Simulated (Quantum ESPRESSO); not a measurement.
# Cl K ELNES/XANES of TiCl3 (P-31m) from DFT, part 3 of 4

Aim: the near-edge shape at the Cl K edge of TiCl3 (P-31m), and what the core hole does to it.

Quantum ESPRESSO 7.5; X-ray absorption near-edge structure, plane-wave PAW PBEsol, one-electron final states by a Lanczos continued fraction.

So far. Step 2 (The field without a hole): The mesh shows no gap, so the system is treated as a metal and the core electron is put at the Fermi level (neutral cell). Step 3 (Spectrum without a core hole, Cl atom 3): Main maxima below 24 eV (height): 0.4 eV (1.00), 1.9 eV (1.86), 9.4 eV (2.14), 19.0 eV (1.26) and 21.0 eV (1.35). A K edge sees empty p states; the first features are Cl p mixed into the empty d states of the Ti neighbours, and the broad ones above probably into the cations' higher empty bands.

### Step 8. Spectrum with XCH, Cl atom 3

The Lanczos recursion gives the spectrum without computing empty bands; each polarisation needs a run of its own on the full k mesh. xe0 is set between filled and empty states, and states below it are cut, here at the Fermi level, which holds the excited electron. The file of filecore holds the core orbital, taken from the hole-free data set.

Input file xspectra.in:

```
&input_xspectra
   calculation='xanes_dipole', edge='K'
   prefix='x', outdir='tmp', xiabs=2, xe0=5.2683
   xonly_plot=.false., x_save_file='xanes.sav'
   xniter=3000, xcheck_conv=20, xerror=0.005
   xcoordcrys=.false., xepsilon(1)=1, xepsilon(2)=0, xepsilon(3)=0
/
&plot
   xnepoint=413, xemin=-10, xemax=45, terminator=.true., cut_occ_states=.true.
   xgamma=0.4
/
&pseudos
   filecore='../Cl.wfc'
/
&cut_occ
   cut_desmooth=0.1, cut_stepl=0.05, cut_stepu=0.05, cut_ierror=1e-5
/
6 6 5 0 0 0
```

xspectra_1.in, as its differences from xspectra.in of step 8:

```diff
@@ -5,3 +5,3 @@
    xniter=3000, xcheck_conv=20, xerror=0.005
-   xcoordcrys=.false., xepsilon(1)=1, xepsilon(2)=0, xepsilon(3)=0
+   xcoordcrys=.false., xepsilon(1)=0, xepsilon(2)=1, xepsilon(3)=0
 /
```

xspectra_2.in, as its differences from xspectra_1.in of step 8:

```diff
@@ -5,3 +5,3 @@
    xniter=3000, xcheck_conv=20, xerror=0.005
-   xcoordcrys=.false., xepsilon(1)=0, xepsilon(2)=1, xepsilon(3)=0
+   xcoordcrys=.false., xepsilon(1)=0, xepsilon(2)=0, xepsilon(3)=1
 /
```

Started as:

```sh
$ OMP_NUM_THREADS=1 mpirun --oversubscribe --bind-to none -np 4 xspectra.x -nk 4 -in xspectra.in > xspectra.out
```

The program printed:

```text
     [... banner and references ...]
Reading input_file

     calculation: xanes_dipole

     xepsilon  [cartesian coordinates]:   1.000000   0.000000   0.000000

     xonly_plot: FALSE
        => complete calculation: Lanczos + spectrum plot

     filecore (core-wavefunction file): ../Cl.wfc

     main plot parameters:
        cut_occ_states: TRUE
        gamma_mode:  constant
        -> using xgamma [eV]:  0.40
        xemin [eV]: -10.00
        xemax [eV]:  45.00
        xnepoint:  413
        xe0 [eV]:   5.268300 (energy zero read in input file)

     WARNING: variable ef_r is obsolete

                      Reading SCF save directory: x.save

     tmp/x.save/

     Exchange-correlation= PBESOL
                           (   1   4  10   8   0   0   0)

     G-vector sticks info

                           Getting the Fermi energy

     From SCF save directory:
        ehomo [eV]:    5.6324 (highest occupied level)
        elumo [eV]:    5.6404 (lowest occupied level)
        ef    [eV]:    5.6324

     -> ef (in eV) will be written in x_save_file

                           Energy zero of the spectrum

     -> ef will NOT be used as energy zero of the spectrum
       (because xe0 read in input file)

     G-vector sticks info

     bravais-lattice index     =            0
     lattice parameter (alat)  =      11.6000  a.u.
     unit-cell volume          =    1398.3787 (a.u.)^3
     number of atoms/cell      =            8
     number of atomic types    =            3
     number of electrons       =        67.00
     number of Kohn-Sham states=           42
     kinetic-energy cutoff     =      52.0000  Ry
     charge density cutoff     =     560.0000  Ry
     Exchange-correlation= PBESOL
                           (   1   4  10   8   0   0   0)

     celldm(1)=  11.600040  celldm(2)=   0.000000  celldm(3)=   0.000000
     celldm(4)=   0.000000  celldm(5)=   0.000000  celldm(6)=   0.000000

     crystal axes: (cart. coord. in units of alat)
               a(1) = (   0.500000  -0.866025   0.000000 )
               a(2) = (  -0.500000  -0.866025   0.000000 )
               a(3) = (   0.000000   0.000000  -1.034465 )

     reciprocal axes: (cart. coord. in units 2 pi/alat)
               b(1) = (  1.000000 -0.577350  0.000000 )
               b(2) = ( -1.000000 -0.577350 -0.000000 )
               b(3) = (  0.000000 -0.000000 -0.966683 )

     PseudoPot. #1 for Ti:     Pseudo is Projector augmented-wave + core cor, Zval = 12.0

     PseudoPot. #2 for Cl:     Pseudo is Projector augmented-wave + core cor, Zval =  8.0

     PseudoPot. #3 for Cl:     Pseudo is Projector augmented-wave + core cor, Zval =  7.0

     atomic species   valence    mass     pseudopotential
     Ti               12.00     1.00000     Ti( 1.00)
     Cl0               8.00     1.00000     Cl( 1.00)
     Cl                7.00     1.00000     Cl( 1.00)

      2 Sym. Ops. (no inversion) found

   Cartesian axes

     site n.     atom                  positions (alat units)
         1        Ti     tau(   1) = (  -0.0000000  -1.1547005   0.0000000  )
         2        Ti     tau(   2) = (  -0.0000000  -0.5773503   0.0000000  )
         3        Cl0    tau(   3) = (   0.1784800  -0.3091364  -0.8048870  )
         4        Cl     tau(   4) = (   0.1430400  -0.8660254  -0.8048870  )
         5        Cl     tau(   5) = (  -0.1430400  -0.8660254  -0.2295777  )
         6        Cl     tau(   6) = (   0.3215200  -0.5568890  -0.2295777  )
         7        Cl     tau(   7) = (  -0.3215200  -0.5568890  -0.8048870  )
         8        Cl     tau(   8) = (  -0.1784800  -0.3091364  -0.2295777  )

     number of k points=   180  Marzari-Vanderbilt smearing, width (Ry)=  0.0150

     Number of k-points >= 100: set verbosity='high' to print them.

     Dense  grid:   313027 G-vectors     FFT dimensions: (  90,  90,  96)

     Smooth grid:    70819 G-vectors     FFT dimensions: (  54,  54,  60)

     The potential is recalculated from file :
     tmp/x.save/charge-density

     Starting wfcs are   44 atomic wfcs
     Checking if some PAW data can be deallocated...

               Reading core wavefunction file for the absorbing atom

     ../Cl.wfc successfully read

                              Attributing the PAW radii
                     for the absorbing atom [units: Bohr radius]

        PAW proj 1: r_paw(l= 0)= 1.95  (1.5*r_cut)
        PAW proj 2: r_paw(l= 0)= 1.95  (1.5*r_cut)
        PAW proj 3: r_paw(l= 1)= 2.40  (1.5*r_cut)
        PAW proj 4: r_paw(l= 1)= 2.40  (1.5*r_cut)

        NB: The calculation will not necessary use all these r_paw values.
            - For a edge in the electric-dipole approximation,
              only the r_paw(l=1) values are used.
            - For a K edge in the electric-quadrupole approximation,
              only the r_paw(l=2) values are used.

            - For a L2 or L3 edge in the electric-quadrupole approximation,

              all projectors (s, p and d) are used.

     init_gipaw_1: projectors nearly linearly dependent:
     ntyp =  1, l/n1/n2 =  2 2 1  0.99150208

                          Starting XANES calculation
                     in the electric dipole approximation

     Method of calculation based on the Lanczos recursion algorithm
        - STEP 1: Construction of a kpoint-dependent Lanczos basis,
          in which the Hamiltonian is tridiagonal (each 'iter'
          corresponds to the calculation of one more Lanczos vector)
        - STEP 2: Calculation of the cross-section as a continued fraction
          averaged over the k-points.

     ... Begin STEP 1 ...

        Radial transition matrix element(s) used in the calculation of the
        initial vector of the Lanczos basis (|tilde{phi}_abs> normalized)
        | For PAW proj. (l=1) #1: radial matrix element =   0.019000694
        | For PAW proj. (l=1) #2: radial matrix element =   0.026159025

NB: the    45 k-point are not all listed below because npool=  4
        |-------------------------------------------------------------
        ! k-point #     1:  ( 0.0000, -0.0000,  0.0000),  0.0111,   1
        |-------------------------------------------------------------
 okvan= T
        |   Norm of the initial Lanczos vector: 0.17909102E-01
        |   Estimated error at iter     20:   1.00522745
        |   Estimated error at iter     40:   0.34015770
        |   Estimated error at iter     60:   0.19359073
        |   Estimated error at iter     80:   0.14635326
        |   Estimated error at iter    100:   0.08623069
[...]
!   => CONVERGED at iter    480 with error=  0.00371223
        |-------------------------------------------------------------
        ! k-point #     2:  ( 0.0000, -0.0000, -0.1933),  0.0111,   1
        |-------------------------------------------------------------
 okvan= T
        |   Norm of the initial Lanczos vector: 0.17909923E-01
[...]
!   => CONVERGED at iter    500 with error=  0.00458054
        |-------------------------------------------------------------
     [... 42 further k-points ...]
        ! k-point #    45:  (-0.1667, -0.2887, -0.7733),  0.0111,   1
        |-------------------------------------------------------------
 okvan= T
        |   Norm of the initial Lanczos vector: 0.17913102E-01
[...]
|   Estimated error at iter    460:   0.00699508
        |   Estimated error at iter    480:   0.00820489
        |   Estimated error at iter    500:   0.01132113
        !   => CONVERGED at iter    520 with error=  0.00382273

     Results of STEP 1 successfully written in x_save_file
     x_save_file name:
     ->  xanes.sav
     x_save_file version:  2

     ... End STEP 1 ...

     ... Begin STEP 2 ...

     The spectrum is calculated using the following parameters:
        xe0 [eV]:    5.2683
        the occupied states are elimintate from the spectrum
        xemin [eV]: -10.00
        xemax [eV]:  45.00
        xnepoint:  413
        constant broadening parameter [eV]:    0.400
        Core level energy [eV]:  -2822.
         (from electron binding energy of neutral atoms in X-ray data booklet)

     Cross-section successfully written in xanes.dat

     ... End STEP 2 ...

                                END JOB XSpectra
```

Elapsed: 9 min, on 4 MPI ranks of Arm Neoverse V1, shared host; peak memory 0.39 GiB; 36 min of CPU time.

The Cl K spectrum, Cl atom 3, excited-electron core hole (neutral cell) (energy from the energy zero of the input (xe0, at the border of filled and empty states); intensity scaled to a mean of 1 over the first 20 eV; the points at xe0, where the cut of filled states can leave a spike, are interpolated; polarised curves are means over the symmetry-equivalent atoms):

| E (eV) | isotropic | ε ⊥ c | ε ∥ c |
| --- | --- | --- | --- |
| -2.0 | 0.05 | 0.06 | 0.05 |
| -1.5 | 0.07 | 0.07 | 0.07 |
| -1.0 | 0.10 | 0.11 | 0.09 |
| -0.5 | 0.19 | 0.20 | 0.17 |
| 0.0 | 0.41 | 0.43 | 0.35 |
| 0.5 | 0.54 | 0.56 | 0.50 |
| 1.0 | 0.63 | 0.66 | 0.58 |
| 1.5 | 1.31 | 1.35 | 1.23 |
| 2.0 | 0.73 | 0.71 | 0.77 |
| 2.5 | 0.32 | 0.31 | 0.33 |
| 3.0 | 0.22 | 0.22 | 0.22 |
| 3.5 | 0.23 | 0.23 | 0.23 |
| 4.0 | 0.32 | 0.32 | 0.31 |
| 4.5 | 0.50 | 0.48 | 0.53 |
| 5.0 | 0.90 | 0.86 | 0.97 |
| 5.5 | 1.33 | 1.23 | 1.52 |
| 6.0 | 1.53 | 1.35 | 1.88 |
| 6.5 | 1.60 | 1.50 | 1.81 |
| 7.0 | 1.83 | 1.83 | 1.82 |
| 7.5 | 1.84 | 2.04 | 1.44 |
| 8.0 | 1.77 | 2.07 | 1.19 |
| 8.5 | 1.63 | 1.85 | 1.20 |
| 9.0 | 1.32 | 1.38 | 1.20 |
| 9.5 | 0.95 | 0.93 | 1.00 |
| 10.0 | 0.72 | 0.72 | 0.70 |
| 10.5 | 0.61 | 0.63 | 0.56 |
| 11.0 | 0.66 | 0.68 | 0.62 |
| 11.5 | 0.73 | 0.76 | 0.66 |
| 12.0 | 0.78 | 0.82 | 0.70 |
| 12.5 | 0.78 | 0.77 | 0.81 |
| 13.0 | 0.78 | 0.72 | 0.90 |
| 13.5 | 0.77 | 0.72 | 0.86 |
| 14.0 | 0.83 | 0.75 | 0.98 |
| 14.5 | 0.90 | 0.77 | 1.16 |
| 15.0 | 1.06 | 0.87 | 1.46 |
| 15.5 | 1.12 | 0.96 | 1.44 |
| 16.0 | 1.18 | 1.11 | 1.33 |
| 16.5 | 1.27 | 1.27 | 1.25 |
| 17.0 | 1.29 | 1.32 | 1.22 |
| 17.5 | 1.29 | 1.37 | 1.13 |
| 18.0 | 1.29 | 1.36 | 1.14 |
| 18.5 | 1.21 | 1.26 | 1.11 |
| 19.0 | 1.18 | 1.26 | 1.02 |
| 19.5 | 1.29 | 1.39 | 1.07 |
| 20.0 | 1.36 | 1.42 | 1.23 |
| 20.5 | 1.29 | 1.30 | 1.27 |
| 21.0 | 1.23 | 1.19 | 1.31 |
| 21.5 | 1.15 | 1.07 | 1.32 |
| 22.0 | 1.08 | 0.99 | 1.25 |
| 22.5 | 1.09 | 1.03 | 1.20 |
| 23.0 | 1.02 | 1.03 | 0.99 |
| 23.5 | 0.99 | 1.03 | 0.91 |
| 24.0 | 0.99 | 1.02 | 0.92 |
| 24.5 | 0.99 | 1.03 | 0.89 |
| 25.0 | 0.95 | 0.99 | 0.88 |
| 25.5 | 0.94 | 0.95 | 0.90 |
| 26.0 | 0.99 | 0.96 | 1.04 |
| 26.5 | 1.05 | 1.00 | 1.15 |
| 27.0 | 1.07 | 1.02 | 1.16 |
| 27.5 | 1.12 | 1.07 | 1.22 |
| 28.0 | 1.23 | 1.16 | 1.39 |
| 28.5 | 1.22 | 1.14 | 1.37 |
| 29.0 | 1.25 | 1.16 | 1.41 |
| 29.5 | 1.18 | 1.12 | 1.30 |
| 30.0 | 1.11 | 1.05 | 1.24 |
| 30.5 | 1.18 | 1.12 | 1.30 |
| 31.0 | 1.23 | 1.22 | 1.25 |
| 31.5 | 1.29 | 1.31 | 1.24 |
| 32.0 | 1.33 | 1.38 | 1.24 |

Main maxima below 24 eV (height): 1.6 eV (1.32), 7.1 eV (1.84), 17.6 eV (1.29) and 20.0 eV (1.36). 

The total-energy difference is 2831.45 eV. One term is added: -17.92 eV, since the hole is spin-paired here and a spin-polarised one costs that much less in the free atom (computed apart). The photon energy is then 2813.53 eV. The functional leaves an error in such absolute values: in the free atom PBEsol prices this hole 4.7 eV below PBE (computed apart), and PBE is itself good to a few eV.

### Step 9. Another broadening

The final state's lifetime shortens with energy, so measured features broaden above the edge; the saved Lanczos coefficients are redrawn with a width that grows.

Input file xspectra_plot.in:

```
&input_xspectra
   calculation='xanes_dipole', edge='K'
   prefix='x', outdir='tmp', xiabs=2, xe0=5.2683
   xonly_plot=.true., x_save_file='xanes.sav'
   xniter=3000, xcheck_conv=20, xerror=0.005
   xcoordcrys=.false., xepsilon(1)=1, xepsilon(2)=0, xepsilon(3)=0
/
&plot
   xnepoint=413, xemin=-10, xemax=45, terminator=.true., cut_occ_states=.true.
   gamma_mode='variable', gamma_energy(1)=4, gamma_energy(2)=25, gamma_value(1)=0.32, gamma_value(2)=2.5
/
&pseudos
   filecore='../Cl.wfc'
/
&cut_occ
   cut_desmooth=0.1, cut_stepl=0.05, cut_stepu=0.05, cut_ierror=1e-5
/
6 6 5 0 0 0
```

Started as:

```sh
$ OMP_NUM_THREADS=1 xspectra.x -in xspectra_plot.in > xspectra_plot.out
```

The program printed:

```text
     [... banner and references ...]
Reading input_file
     -------------------------------------------------------------------------

     calculation: xanes_dipole

     xonly_plot: TRUE
        => only the spectrum plot

     main plot parameters:
        cut_occ_states: TRUE
        gamma_mode:  variable
        -> first, constant up to point ( 4.00, 0.32) [eV]
        -> then, linear up to point (25.00, 2.50) [eV]
        -> finally, constant up to xemax
        xemin [eV]: -10.00
        xemax [eV]:  45.00
        xnepoint:  413
[...]
xemin [eV]: -10.00
        xemax [eV]:  45.00
        xnepoint:  413
        energy-dependent broadening parameter:
         -> first, constant up to point ( 4.00, 0.32) [eV]
         -> then, linear up to point (25.00, 2.50) [eV]
         -> finally, constant up to xemax
        Core level energy [eV]:  -2822.
         (from electron binding energy of neutral atoms in X-ray data booklet)

     Cross-section successfully written in xanes.dat

     -------------------------------------------------------------------------
                                END JOB XSpectra
     -------------------------------------------------------------------------
[key lines of the parts left out:]
Fermi level [eV]:   5.6324
```

Elapsed: 8.6 s, on 1 MPI rank; peak memory 0.05 GiB.

With a Lorentzian half width 0.32 eV up to 4 eV, rising linearly to 2.5 eV at 25 eV, the maxima are 0.3 eV (0.57), 1.6 eV (1.60), 7.2 eV (1.74) and 18.2 eV (1.19).

### Step 10. Another broadening

The saved Lanczos coefficients are redrawn with another constant width, to see how the features depend on it.

Edit xspectra_plot.in of step 9 so:

```diff
@@ -9,3 +9,3 @@
    xnepoint=413, xemin=-10, xemax=45, terminator=.true., cut_occ_states=.true.
-   gamma_mode='variable', gamma_energy(1)=4, gamma_energy(2)=25, gamma_value(1)=0.32, gamma_value(2)=2.5
+   xgamma=0.25
 /
```

The program printed:

```text
     [... banner and references ...]
Reading input_file
     -------------------------------------------------------------------------

     calculation: xanes_dipole

     xonly_plot: TRUE
        => only the spectrum plot

     main plot parameters:
        cut_occ_states: TRUE
        gamma_mode:  constant
        -> using xgamma [eV]:  0.25
        xemin [eV]: -10.00
        xemax [eV]:  45.00
        xnepoint:  413
        xe0 [eV]:   5.268300 (energy zero read in input file)

     WARNING: variable ef_r is obsolete

[...]
Using the following parameters:
        xe0 [eV]:    5.2683
        the occupied states are elimintate from the spectrum
        xemin [eV]: -10.00
        xemax [eV]:  45.00
        xnepoint:  413
        constant broadening parameter [eV]:    0.250
        Core level energy [eV]:  -2822.
         (from electron binding energy of neutral atoms in X-ray data booklet)

     Cross-section successfully written in xanes.dat

     -------------------------------------------------------------------------
                                END JOB XSpectra
     -------------------------------------------------------------------------
[key lines of the parts left out:]
Fermi level [eV]:   5.6324
```

The job ended after 8.6 s (1 MPI rank; peak memory 0.05 GiB).

With a Lorentzian half width 0.25 eV, the maxima are 0.1 eV (0.60), 1.6 eV (1.86), 6.2 eV (1.61), 7.0 eV (1.96), 7.6 eV (1.92), 16.7 eV (1.32) and 20.0 eV (1.41).

### Step 11. Reference energy of the cell

The cutoff changes for the next run, so it gets a reference energy of its own.

Input file scf.in:

```
&control
   calculation='scf', prefix='x', pseudo_dir='../pp', outdir='tmp', tprnfor=.true.
/
&system
   ibrav=0, nat=8, ntyp=2, nbnd=40
   ecutwfc=75, ecutrho=600
   occupations='smearing', smearing='mv', degauss=0.015
/
&electrons
   conv_thr=8.0e-08, electron_maxstep=120
   mixing_beta=0.5
/
ATOMIC_SPECIES
Ti 1.0 Ti.pbesol-spn-kjpaw.UPF
Cl 1.0 Cl.pbesol-nl-kjpaw.UPF
CELL_PARAMETERS angstrom
  3.06923837 -5.31607679 0.00000000
  -3.06923837 -5.31607679 0.00000000
  0.00000000 0.00000000 -6.35003800
ATOMIC_POSITIONS crystal
Ti   0.66666667 0.66666667 0.00000000
Ti   0.33333333 0.33333333 0.00000000
Cl   0.35695999 0.00000000 0.77807100
Cl   0.64304001 0.35695999 0.77807100
Cl   0.35695999 0.64304001 0.22192900
Cl   0.64304001 0.00000000 0.22192900
Cl   0.00000000 0.64304001 0.77807100
Cl   0.00000000 0.35695999 0.22192900
K_POINTS automatic
5 5 4 0 0 0
```

Started as:

```sh
$ OMP_NUM_THREADS=1 mpirun --oversubscribe --bind-to none -np 4 pw.x -nk 4 -in scf.in > scf.out
```

The program printed:

```text
     [... banner and references ...]
[banner, memory and clock lines left out]
using ibrav=0 with symmetry is DISCOURAGED, use correct ibrav instead

     G-vector sticks info

     bravais-lattice index     =            0
     lattice parameter (alat)  =      11.6000  a.u.
     unit-cell volume          =    1398.3787 (a.u.)^3
     number of atoms/cell      =            8
     number of atomic types    =            2
[...]
atom    1 type  1   force =     0.00000000   -0.00000000    0.00000000
     atom    2 type  1   force =     0.00000000    0.00000000    0.00000000
     atom    3 type  2   force =     0.00165415   -0.00286508   -0.00975550
[...]
atom    7 type  2   force =     0.00165415    0.00286508   -0.00975550
     atom    8 type  2   force =    -0.00165415   -0.00286508    0.00975550

     Total force =     0.025233     Total SCF correction =     0.000106

     XML data file, charge density, pseudopotentials, collected wavefunctions
[key lines of the parts left out:]
!    total energy              =    -831.98446012 Ry
the Fermi energy is     4.6213 ev
convergence has been achieved in   9 iterations
```

The job ended after 78 s (4 MPI ranks; peak memory 0.55 GiB).

Reference energy: -121663.965 eV with the cores included.

(Continued in part 4 of 4.)

[Banner, clock and machine lines of the logs are left out without a mark of their own.]

[Logs are printed without paths, hosts, clocks, repeated set-up lines and the standing remarks that a program may print on its own settings, such as how far it seeks lower states.]

[Hosts, paths, dates, database ids (printed as entryN), source tags and the programs' standing remarks are cut or masked in the printed files.]

[Lists of maxima count a maximum above −3 eV only where it reaches 4 % of the highest in the window and stands out from its surroundings by 2 % of it (1.5 % where it reaches 55 %); shoulders and weaker maxima are passed over, and of the rest the first, up to two pre-edge ones and the few strongest are named.]
